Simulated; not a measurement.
## PbS (Galena, Fm-3m): vibrational entropy S against temperature, fitted and tested on a withheld row

The database entry behind the starting cell differs from later determinations by our own check (about 0.1 % short), so it need not match the best structure at ambient conditions.

System: PbS (Galena, Fm-3m), 1 Pb and 1 S in the cell. Cell as run: a = 4.134, b = 4.134, c = 4.134 Å, angles 60.0, 60.0, 60.0°, 2 atoms. From the study “Lattice dynamics of PbS (Galena, Fm-3m)”.

Method: DFT LDA, scalar-relativistic, plane waves, PAW; PAW set soft_1. Settings shared by all rows: cutoff 420 eV, 12×12×12 k-mesh, 4×4×4 q-mesh, Gaussian occupations, smearing width 0.01 eV, PAW set soft 1. The program's warnings: eigensolver not converged. Without the field, the optical modes at Γ form one degenerate level at 62 cm⁻¹. Spin-orbit coupling is left out, which can matter for the heavy elements here. A phonon run warned that its eigensolver left some bands unconverged in a pass. These are harmonic frequencies at zero temperature: anharmonic shifts, linewidths and thermal expansion are left out.

Harmonic thermodynamic functions per atom, from the density of states. Interpolated from a 4×4×4 q mesh.

The table, with one value held back:

```
temperature (K)  vibrational entropy S (J/mol-atom/K)
              0                                  0.00
             50                                  8.47
            100                                 19.44
            200                                 34.33
            300                                 43.94
            400                                     ?
            500                                 56.41
            600                                 60.91
            700                                 64.73
            800                                 68.04
            900                                 70.97
           1000                                 73.58
```

**Question.** Choose a law, fit it, and give the withheld vibrational entropy S (temperature = 400 K).

**Law.** At high temperature the harmonic entropy is S = 3R [ln(T/θ₀) + 1] + b/T², with kθ₀ the geometric mean of ħω, so S − 3R ln T is a straight line in 1/T² (3R = 24.943 J/(mol K), T in K). Only rows from 300 K up are used. In symbols, S − 3R ln T = c0 + c1 (10⁴/T²), with vibrational entropy S in J/mol-atom/K.

**Fit.** Least squares on 7 rows: the means are 0.0338953 for 10⁴/T² and -98.6268 for S − 3R ln T; the sums about the means are Sxx = 0.00758787 and Sxy = 0.0290039. So c1 = Sxy/Sxx = 3.8224 and c0 = -98.6268 − c1 × 0.0338953 = -98.7563.

```
temperature (K)    10⁴/T²  S − 3R ln T  computed     fit  computed − fit
            300   0.11111     -98.3317     43.94  43.940           0.000
            500      0.04     -98.6035     56.41  56.410           0.000
            600  0.027778     -98.6512     60.91  60.911          -0.001
            700  0.020408     -98.6762     64.73  64.728           0.002
            800  0.015625     -98.6969     68.04  68.040           0.000
            900  0.012346     -98.7049     70.97  70.966           0.004
           1000      0.01     -98.7229     73.58  73.585          -0.005
```

The intercept is 3R (1 − ln θ₀), so θ₀ = exp(1 − c0/3R) = 142 K, or 99 cm⁻¹.

**Prediction.** At temperature = 400 K, 10⁴/T² = 0.0625, the fit gives S − 3R ln T = -98.5174, so the law predicts 50.930 J/mol-atom/K. The computed value is 50.93 J/mol-atom/K, within one unit of its last digit of the prediction. The row lies between fitted rows, so this is an interpolation.

Measured cost: 3.1 min on 4 threads of Intel Xeon Platinum 8488C (Sapphire Rapids), shared host (DFPT phonons, LDA, PbS, 2 atoms, k-mesh 12×12×12, cutoff 420 eV, q-mesh 4×4×4).

[Logs are printed without paths, hosts, clocks, repeated set-up lines and the standing remarks that a program may print on its own settings, such as how far it seeks lower states.]

[Hosts, paths, dates, database ids (printed as entryN), source tags and the programs' standing remarks are cut or masked in the printed files.]
